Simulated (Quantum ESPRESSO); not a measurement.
## E(M) of CaCo2P2

Wanted: E(M) for CaCo2P2 from a parallel start.

Method: LDA; plane waves with GBRV 1.5 LDA potentials, no spin-orbit coupling, in Quantum ESPRESSO 7.5.

## (1) Starting point

Symmetry: I4/mmm, No. 139, tetragonal system. The conventional cell has a = 3.846 Å, b = 3.846 Å, c = 9.520 Å, α = 90.00°, β = 90.00°, γ = 90.00°. Nearest to Ca lie 10 P at 3.00 to 3.48 Å and 8 Co at 3.06 Å. Co has 4 P at 2.22 Å and 4 Co at 2.72 Å and 4 Ca at 3.06 Å nearest. P has 4 Co at 2.22 Å and 5 P at 2.56 to 3.50 Å and 5 Ca at 3.00 to 3.48 Å nearest. Farther neighbours are not listed.

Structure file:

```cif
data_structure
_symmetry_space_group_name_H-M 'P 1'
_symmetry_Int_Tables_number 1
_cell_length_a 5.4819
_cell_length_b 5.4819
_cell_length_c 5.4819
_cell_angle_alpha 138.934
_cell_angle_beta 138.934
_cell_angle_gamma 59.476
_cell_volume 70.39
loop_
_atom_site_label
_atom_site_type_symbol
_atom_site_fract_x
_atom_site_fract_y
_atom_site_fract_z
_atom_site_occupancy
Ca1 Ca 0.00000 0.00000 0.00000 1
Co2 Co 0.25000 0.75000 0.50000 1
Co3 Co 0.75000 0.25000 0.50000 1
P4 P 0.63433 0.63433 0.00000 1
P5 P 0.36567 0.36567 0.00000 1
```

The cell comes from Materials Project 2023-11-01, a database of computed structures, and need not be the stable phase.

## (2) The free run

pw.in

```
&CONTROL
  calculation = 'scf'
  prefix = 'pwscf'
  outdir = './tmp'
  pseudo_dir = './pseudo'
  disk_io = 'nowf'
/
&SYSTEM
  ibrav = 0
  nat = 5
  ntyp = 3
  ecutwfc = 40
  ecutrho = 280
  nbnd = 39
  occupations = 'smearing'
  smearing = 'fd'
  degauss = 0.00734986
  nspin = 2
  starting_magnetization(1) = 0
  starting_magnetization(2) = 0.1176
  starting_magnetization(3) = 0
/
&ELECTRONS
  conv_thr = 1d-08
  electron_maxstep = 150
  mixing_beta = 0.3
/
ATOMIC_SPECIES
Ca     40.0780 ca_lda_v1.uspp.F.UPF
Co     58.9332 co_lda_v1.2.uspp.F.UPF
P      30.9738 p_lda_v1.5.uspp.F.UPF
CELL_PARAMETERS bohr
  -3.6334921429    3.6334921429    8.9949861890
   3.6334921429   -3.6334921429    8.9949861890
   3.6334921429    3.6334921429   -8.9949861890
ATOMIC_POSITIONS crystal
Ca      0.0000000000    0.0000000000    0.0000000000
Co      0.2500000000    0.7500000000    0.5000000000
Co      0.7500000000    0.2500000000    0.5000000000
P       0.6343299000    0.6343299000    0.0000000000
P       0.3656701000    0.3656701000    0.0000000000
K_POINTS automatic
10 10 10 0 0 0
```

The run is started by

```console
OMP_NUM_THREADS=1 mpirun -n 4 pw.x -nk 4 -in pw.in > pw.out
```

Log:

```text
Program PWSCF v.7.5 starts

     Message from routine setup:
     using ibrav=0 with symmetry is DISCOURAGED, use correct ibrav instead

     K-points division:     npool     =       4
     Subspace diagonalization in iterative solution of the eigenvalue problem:

     G-vector sticks info
     --------------------
     sticks:   dense  smooth     PW     G-vecs:    dense   smooth      PW
     Sum        2065    1169    425                37631    16257    3549

     Using Slab Decomposition

     bravais-lattice index     =            0
     lattice parameter (alat)  =      10.3593  a.u.
     unit-cell volume          =     475.0168 (a.u.)^3
     number of atoms/cell      =            5
     number of atomic types    =            3
     number of electrons       =        54.00
     number of Kohn-Sham states=           39
     kinetic-energy cutoff     =      40.0000  Ry
     charge density cutoff     =     280.0000  Ry
     scf convergence threshold =      1.0E-08
     mixing beta               =       0.3000
     number of iterations used =            8  plain     mixing
     Exchange-correlation=  SLA  PZ   NOGX NOGC
                           (   1   1   0   0   0   0   0)

     celldm(1)=  10.359262  celldm(2)=   0.000000  celldm(3)=   0.000000
     celldm(4)=   0.000000  celldm(5)=   0.000000  celldm(6)=   0.000000

     crystal axes: (cart. coord. in units of alat)
               a(1) = (  -0.350748   0.350748   0.868304 )
               a(2) = (   0.350748  -0.350748   0.868304 )
               a(3) = (   0.350748   0.350748  -0.868304 )

     reciprocal axes: (cart. coord. in units 2 pi/alat)
               b(1) = ( -0.000000  1.425524  0.575835 )
               b(2) = (  1.425524 -0.000000  0.575835 )
               b(3) = (  1.425524  1.425524  0.000000 )

     PseudoPot. # 1 for Ca read from file:
     ca_lda_v1.uspp.F.UPF
     Pseudo is Ultrasoft + core correction, Zval = 10.0
     Generated by new atomic code, or converted to UPF format
     Using radial grid of  845 points,  6 beta functions with:
                l(1) =   0
                l(2) =   0
                l(3) =   1
                l(4) =   1
                l(5) =   2
                l(6) =   2
     Q(r) pseudized with  8 coefficients,  rinner =    1.500   1.500   1.500
                                                       1.500   1.500

     PseudoPot. # 2 for Co read from file:
     co_lda_v1.2.uspp.F.UPF
     Pseudo is Ultrasoft + core correction, Zval = 17.0
     Generated by new atomic code, or converted to UPF format
     Using radial grid of  863 points,  6 beta functions with:
                l(1) =   0
                l(2) =   0
                l(3) =   1
                l(4) =   1
                l(5) =   2
                l(6) =   2
     Q(r) pseudized with  8 coefficients,  rinner =    1.200   1.200   1.200
                                                       1.200   1.200

     PseudoPot. # 3 for P  read from file:
     p_lda_v1.5.uspp.F.UPF
     Pseudo is Ultrasoft + core correction, Zval =  5.0
     Generated by new atomic code, or converted to UPF format
     Using radial grid of  903 points,  6 beta functions with:
                l(1) =   0
                l(2) =   0
                l(3) =   1
                l(4) =   1
                l(5) =   2
                l(6) =   2
     Q(r) pseudized with  8 coefficients,  rinner =    1.300   1.300   1.300
                                                       1.300   1.300

     atomic species   valence    mass     pseudopotential
     Ca               10.00    40.07800     Ca( 1.00)
     Co               17.00    58.93320     Co( 1.00)
     P                 5.00    30.97380     P ( 1.00)

     Starting magnetic structure
     atomic species   magnetization
     Ca              0.000
     Co              0.118
     P               0.000

     16 Sym. Ops., with inversion, found

   Cartesian axes

     site n.     atom                  positions (alat units)
         1        Ca     tau(   1) = (   0.0000000   0.0000000   0.0000000  )
         2        Co     tau(   2) = (   0.3507482   0.0000000   0.4341519  )
         3        Co     tau(   3) = (   0.0000000   0.3507482   0.4341519  )
         4        P      tau(   4) = (   0.0000000   0.0000000   1.1015821  )
         5        P      tau(   5) = (   0.0000000   0.0000000   0.6350255  )

     number of k points=   102  Fermi-Dirac smearing, width (Ry)=  0.0073

     Number of k-points >= 100: set verbosity='high' to print them.

     Dense  grid:    37631 G-vectors     FFT dimensions: (  60,  60,  60)

     Smooth grid:    16257 G-vectors     FFT dimensions: (  45,  45,  45)

     Check: negative core charge=   -0.000022
     Generating pointlists ...
     new r_m :   0.2261 (alat units)  2.3423 (a.u.) for type    1
     new r_m :   0.1667 (alat units)  1.7272 (a.u.) for type    2
     new r_m :   0.1667 (alat units)  1.7272 (a.u.) for type    3

     Initial potential from superposition of free atoms

     starting charge      51.9950, renormalised to      54.0000
     Starting wfcs are   44 randomized atomic wfcs

     Self-consistent Calculation

     iteration #  1     ecut=    40.00 Ry     beta= 0.30
     Davidson diagonalization with overlap
     ethr =  1.00E-02,  avg # of iterations =  4.6

     total energy              =    -694.86603109 Ry
     estimated scf accuracy    <      21.96741104 Ry

     total magnetization       =     2.02 Bohr mag/cell
     absolute magnetization    =     2.32 Bohr mag/cell

     iteration #  2     ecut=    40.00 Ry     beta= 0.30
     Davidson diagonalization with overlap
     ethr =  1.00E-02,  avg # of iterations =  3.0

     total energy              =    -701.81334159 Ry
     estimated scf accuracy    <      27.86751211 Ry

     total magnetization       =     0.16 Bohr mag/cell
     absolute magnetization    =     0.24 Bohr mag/cell

     iteration #  3     ecut=    40.00 Ry     beta= 0.30
     Davidson diagonalization with overlap
     ethr =  1.00E-02,  avg # of iterations =  2.0

     total energy              =    -702.58053895 Ry
     estimated scf accuracy    <       3.03090346 Ry

     total magnetization       =     0.85 Bohr mag/cell
     absolute magnetization    =     0.97 Bohr mag/cell

     [... further iterations left out ...]

     iteration # 13     ecut=    40.00 Ry     beta= 0.30
     Davidson diagonalization with overlap
     ethr =  7.08E-08,  avg # of iterations =  1.5

     total energy              =    -703.07930376 Ry
     estimated scf accuracy    <       0.00000422 Ry

     total magnetization       =     0.90 Bohr mag/cell
     absolute magnetization    =     0.96 Bohr mag/cell

     iteration # 14     ecut=    40.00 Ry     beta= 0.30
     Davidson diagonalization with overlap
     ethr =  7.82E-09,  avg # of iterations =  1.7

     total energy              =    -703.07930420 Ry
     estimated scf accuracy    <       0.00000052 Ry

     total magnetization       =     0.89 Bohr mag/cell
     absolute magnetization    =     0.96 Bohr mag/cell

     iteration # 15     ecut=    40.00 Ry     beta= 0.30
     Davidson diagonalization with overlap
     ethr =  9.63E-10,  avg # of iterations =  2.1

     total energy              =    -703.07930433 Ry
     estimated scf accuracy    <       0.00000003 Ry

     total magnetization       =     0.89 Bohr mag/cell
     absolute magnetization    =     0.96 Bohr mag/cell

     iteration # 16     ecut=    40.00 Ry     beta= 0.30
     Davidson diagonalization with overlap
     ethr =  5.88E-11,  avg # of iterations =  4.5

     Magnetic moment per site  (integrated on atomic sphere of radius R)
     atom   1 (R=0.226)  charge=  8.5409  magn=  0.0062
     atom   2 (R=0.167)  charge= 15.1071  magn=  0.4278
     atom   3 (R=0.167)  charge= 15.1071  magn=  0.4278
     atom   4 (R=0.167)  charge=  2.5191  magn=  0.0038
     atom   5 (R=0.167)  charge=  2.5191  magn=  0.0038

     End of self-consistent calculation

     Number of k-points >= 100: set verbosity='high' to print the bands.

     the Fermi energy is    13.3334 ev

!    total energy              =    -703.07930458 Ry
     estimated scf accuracy    <          8.2E-09 Ry
     smearing contrib. (-TS)   =      -0.00886088 Ry
     internal energy E=F+TS    =    -703.07044370 Ry

     The total energy is F=E-TS. E is the sum of the following terms:
     one-electron contribution =    -496.62095350 Ry
     hartree contribution      =     274.93394453 Ry
     xc contribution           =     -88.59974875 Ry
     ewald contribution        =    -392.78368599 Ry

     total magnetization       =     0.89 Bohr mag/cell
     absolute magnetization    =     0.95 Bohr mag/cell

     convergence has been achieved in  16 iterations

=------------------------------------------------------------------------------=
   JOB DONE.
=------------------------------------------------------------------------------=
```

It took 2.5 min on 4 MPI ranks of AMD EPYC 7R13 (Zen 3), shared host; peak memory 0.72 GiB; 9.8 min of CPU time.

Spin moment in the atom's sphere by atom:

```csv
atom,spin moment in the atom's sphere (μB)
Ca1,0.006
Co2,0.428
Co3,0.428
P4,0.004
P5,0.004
```

This step gave:

- smearing term TS: 0.1206 eV
- magnetization: 0.886 μB
- absolute magnetization: 0.952 μB
- final state: ferromagnetic

## (3) Moment fixed at 0 μB

The two spin channels are filled to separate Fermi energies, so that the total moment meets the target. Half of the up one less the down one is the slope dE/dM.

pw.in, as its differences from that of step 2:

```diff
@@ -13,3 +13,3 @@
   ecutrho = 280
-  nbnd = 39
+  nbnd = 38
   occupations = 'smearing'
@@ -19,4 +19,5 @@
   starting_magnetization(1) = 0
-  starting_magnetization(2) = 0.1176
+  starting_magnetization(2) = 0.0059
   starting_magnetization(3) = 0
+  tot_magnetization = 0
 /
```

Log:

```text
     [... lines left out ...]
Program PWSCF v.7.5 starts
     [... lines left out ...]
     number of atoms/cell      =            5
     [... lines left out ...]
     number of electrons       =        54.00 (up:  27.00, down:  27.00)
     number of Kohn-Sham states=           38
     kinetic-energy cutoff     =      40.0000  Ry
     charge density cutoff     =     280.0000  Ry
     scf convergence threshold =      1.0E-08
     [... lines left out ...]
     16 Sym. Ops., with inversion, found
     [... lines left out ...]
     number of k points=   102  Fermi-Dirac smearing, width (Ry)=  0.0073
     [... lines left out ...]
     iteration # 16     ecut=    40.00 Ry     beta= 0.30
     [... lines left out ...]
     Magnetic moment per site  (integrated on atomic sphere of radius R)
     atom   1 (R=0.226)  charge=  8.5400  magn= -0.0000
     atom   2 (R=0.167)  charge= 15.1093  magn=  0.0000
     atom   3 (R=0.167)  charge= 15.1093  magn=  0.0000
     atom   4 (R=0.167)  charge=  2.5179  magn= -0.0000
     atom   5 (R=0.167)  charge=  2.5179  magn= -0.0000
     [... lines left out ...]
     the spin up/dw Fermi energies are    13.3417   13.3417 ev
!    total energy              =    -703.07867194 Ry
     estimated scf accuracy    <          8.1E-10 Ry
     smearing contrib. (-TS)   =      -0.01158306 Ry
     [... lines left out ...]
     total magnetization       =     0.00 Bohr mag/cell
     absolute magnetization    =     0.00 Bohr mag/cell
     convergence has been achieved in  16 iterations
```

Run time: 2.4 min. Hardware: 4 MPI ranks; peak memory 0.71 GiB; 9.7 min of CPU time.

This step gave:

```
magnetization                                 : 0 μB
absolute magnetization                        : 0 μB
half the difference of the two Fermi energies : 0 meV
largest moment                                : 0 μB
```

## (4) Moment fixed at 0.348 μB

pw.in, as its differences from that of step 3:

```diff
@@ -19,5 +19,5 @@
   starting_magnetization(1) = 0
-  starting_magnetization(2) = 0.0059
+  starting_magnetization(2) = 0.0102
   starting_magnetization(3) = 0
-  tot_magnetization = 0
+  tot_magnetization = 0.348
 /
```

Log:

```text
     [... lines left out ...]
Program PWSCF v.7.5 starts
     [... lines left out ...]
     number of atoms/cell      =            5
     [... lines left out ...]
     number of electrons       =        54.00 (up:  27.17, down:  26.83)
     number of Kohn-Sham states=           38
     kinetic-energy cutoff     =      40.0000  Ry
     charge density cutoff     =     280.0000  Ry
     scf convergence threshold =      1.0E-08
     [... lines left out ...]
     16 Sym. Ops., with inversion, found
     [... lines left out ...]
     number of k points=   102  Fermi-Dirac smearing, width (Ry)=  0.0073
     [... lines left out ...]
     iteration # 16     ecut=    40.00 Ry     beta= 0.30
     [... lines left out ...]
     Magnetic moment per site  (integrated on atomic sphere of radius R)
     atom   1 (R=0.226)  charge=  8.5401  magn=  0.0004
     atom   2 (R=0.167)  charge= 15.1089  magn=  0.1740
     atom   3 (R=0.167)  charge= 15.1089  magn=  0.1740
     atom   4 (R=0.167)  charge=  2.5181  magn=  0.0003
     atom   5 (R=0.167)  charge=  2.5181  magn=  0.0003
     [... lines left out ...]
     the spin up/dw Fermi energies are    13.3278   13.3536 ev
!    total energy              =    -703.07885189 Ry
     estimated scf accuracy    <          8.1E-10 Ry
     smearing contrib. (-TS)   =      -0.01109399 Ry
     [... lines left out ...]
     total magnetization       =     0.35 Bohr mag/cell
     absolute magnetization    =     0.38 Bohr mag/cell
     convergence has been achieved in  16 iterations
```

The job ended after 2.4 min (4 MPI ranks; peak memory 0.71 GiB).

Spin moment in the atom's sphere by atom:

```csv
atom,spin moment in the atom's sphere (μB)
Ca1,0.000
Co2,0.174
Co3,0.174
P4,0.000
P5,0.000
```

Numbers from this step:

```
magnetization                                 : 0.348 μB
absolute magnetization                        : 0.384 μB
half the difference of the two Fermi energies : -12.9 meV
```

## (5) Moment fixed at 0.695 μB

pw.in, as its differences from that of step 4:

```diff
@@ -19,5 +19,5 @@
   starting_magnetization(1) = 0
-  starting_magnetization(2) = 0.0102
+  starting_magnetization(2) = 0.0204
   starting_magnetization(3) = 0
-  tot_magnetization = 0.348
+  tot_magnetization = 0.695
 /
```

Log:

```text
     [... lines left out ...]
Program PWSCF v.7.5 starts
     [... lines left out ...]
     number of atoms/cell      =            5
     [... lines left out ...]
     number of electrons       =        54.00 (up:  27.35, down:  26.65)
     number of Kohn-Sham states=           38
     kinetic-energy cutoff     =      40.0000  Ry
     charge density cutoff     =     280.0000  Ry
     scf convergence threshold =      1.0E-08
     [... lines left out ...]
     16 Sym. Ops., with inversion, found
     [... lines left out ...]
     number of k points=   102  Fermi-Dirac smearing, width (Ry)=  0.0073
     [... lines left out ...]
     iteration # 15     ecut=    40.00 Ry     beta= 0.30
     [... lines left out ...]
     Magnetic moment per site  (integrated on atomic sphere of radius R)
     atom   1 (R=0.226)  charge=  8.5405  magn=  0.0030
     atom   2 (R=0.167)  charge= 15.1079  magn=  0.3410
     atom   3 (R=0.167)  charge= 15.1079  magn=  0.3410
     atom   4 (R=0.167)  charge=  2.5186  magn=  0.0019
     atom   5 (R=0.167)  charge=  2.5186  magn=  0.0019
     [... lines left out ...]
     the spin up/dw Fermi energies are    13.3255   13.3489 ev
!    total energy              =    -703.07921074 Ry
     estimated scf accuracy    <          5.6E-09 Ry
     smearing contrib. (-TS)   =      -0.00978704 Ry
     [... lines left out ...]
     total magnetization       =     0.69 Bohr mag/cell
     absolute magnetization    =     0.76 Bohr mag/cell
     convergence has been achieved in  15 iterations
```

It took 2.3 min on 4 MPI ranks; peak memory 0.72 GiB.

Numbers from this step:

| Item | Value |
| --- | --- |
| magnetization | 0.695 μB |
| absolute magnetization | 0.756 μB |
| half the difference of the two Fermi energies | -11.7 meV |
| largest moment | 0.3410 μB |

## (6) E(M)

The runs not shown differ in the target, the start and the number of states alone. The point at 0.89 μB is the free run, entered with slope zero.

Energy over the lowest against total spin moment:

```csv
total spin moment (μB a cell),energy over the lowest (meV a cell)
0.000,8.61
0.348,6.16
0.695,1.28
0.886,0
1.043,1.24
1.391,17.8
1.739,63.5
2.086,145
```

Table of dE/dM by total spin moment:

```csv
total spin moment (μB a cell),dE/dM (meV/μB)
0.000,-0.00939
0.348,-12.9
0.695,-11.7
0.886,0
1.043,17.2
1.391,84.5
1.739,181
2.086,291
```

The largest site moment by total spin moment:

```csv
total spin moment (μB a cell),largest site moment (μB)
0.000,7.4e-6
0.348,0.174
0.695,0.341
0.886,0.428
1.043,0.496
1.391,0.634
1.739,0.761
2.086,0.883
```

## (7) Outcome

```json
{
 "moment of the free run": "0.89 μB a cell",
 "energy at zero total moment": "8.61 meV a cell over the lowest",
 "ΔE/ΔM² from the lowest point to 1.04 and to 0.69 μB": "50 and 35 meV/μB²"
}
```

In words: At zero total moment the site moments vanish, so the 8.6 meV a cell is the energy of forming them. The points show one minimum alone. All runs start parallel; opposed orders may lie lower. Energies are free energies at an electronic temperature of 1160 K, which lowers moments and differences where the moments are itinerant.

[Logs and program files are shortened in this print: banners, set-up blocks, solver, clock and traceback lines can be left out without a mark of their own.]

[Logs are printed without paths, hosts, clocks, repeated set-up lines and the standing remarks that a program may print on its own settings, such as how far it seeks lower states.]

[Hosts, paths, dates, database ids (printed as entryN), source tags and the programs' standing remarks are cut or masked in the printed files.]

[Where a cell is said to come from a database of computed structures, the database is the Materials Project.]
